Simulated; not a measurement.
## Collinear magnetic orders of LaCo2P2: cost of one run

PBEsol; plane-wave spin-polarised DFT, collinear, default PAW files, self-consistent single point. The cell holds 10 atoms.

This order needs a doubled cell of 10 atoms.

Contents of input.yaml:

```yaml
crystal:
  lattice:
    - [-3.800378647, 3.800378647, 11.0141000654]
    - [0.0, 0.0, 11.0141000654]
    - [0.0, 3.800378647, 0.0]
  atoms:
    - { symbol: La, position: [0.0, 0.0, 0.0] }
    - { symbol: La, position: [0.5, 0.0, 0.0] }
    - { symbol: Co, position: [0.0, 0.25, 0.5], spin: 2.0 }
    - { symbol: Co, position: [0.5, 0.25, 0.5], spin: -2.0 }
    - { symbol: Co, position: [0.5, 0.75, 0.5], spin: -2.0 }
    - { symbol: Co, position: [0.0, 0.75, 0.5], spin: 2.0 }
    - { symbol: P, position: [0.0, 0.35034909, 0.0] }
    - { symbol: P, position: [0.5, 0.35034909, 0.0] }
    - { symbol: P, position: [0.0, 0.64965091, 0.0] }
    - { symbol: P, position: [0.5, 0.64965091, 0.0] }
magnetization:
  spin_polarized: true
kpoints:
  mp_grid: { grid: [6, 12, 12] }
hamiltonian:
  xc: pbesol
scf:
  occupations: { method: fermi_dirac, width: 0.15 }
  lower_state_search: "off"
checkpoint:
  write: ground.run
  compress: false
  write_wavefunctions: false
  write_every: 100000
```

The run is started by

```
$ dft run input.yaml --threads 4 --pin off --max-ram 8192MiB --backend cpu --events-out ev --progress --plain --runs-dir out
```

The cutoff in use is 420 eV. For reference, a run of the same kind (5 atoms, 163 k-points, 37 bands, 1,567 plane waves and two spins; 18 SCF cycles) took 21 s and 0.87 GiB on the same hardware.

What time and memory should one allow on 4 threads of Arm Neoverse V2, shared host?

A cutoff of 420 eV is a sphere of radius 10.5 Å⁻¹, so a cell of 159 Å³ holds about V·G³/6π² = 3,109 plane waves. Symmetry cuts the 6×12×12 mesh from 864 to 100 points. The run has 100 k-points, 74 bands, 3,109 plane waves and two spins. Taking the work of a cycle as k-points × spins × bands × plane waves, that is 2.4 times the reference, or 52 s at the reference's 18 cycles. The run needed 19 SCF cycles, which makes it about 55 s. One copy of the wavefunctions takes 0.69 GiB at 16 bytes a coefficient, against 0.28 GiB in the reference; grids, projectors and work arrays come on top. Measured: about 33 s, with a peak of 1.7 GiB. The run was quicker than this simple count says.

[Logs and program files are shortened in this print: banners, set-up blocks, solver, clock and traceback lines can be left out without a mark of their own.]

[Logs are printed without paths, hosts, clocks, repeated set-up lines and the standing remarks that a program may print on its own settings, such as how far it seeks lower states.]

[Hosts, paths, dates, database ids (printed as entryN), source tags and the programs' standing remarks are cut or masked in the printed files.]

[Where a cell is said to come from a database of computed structures, the database is the Materials Project.]
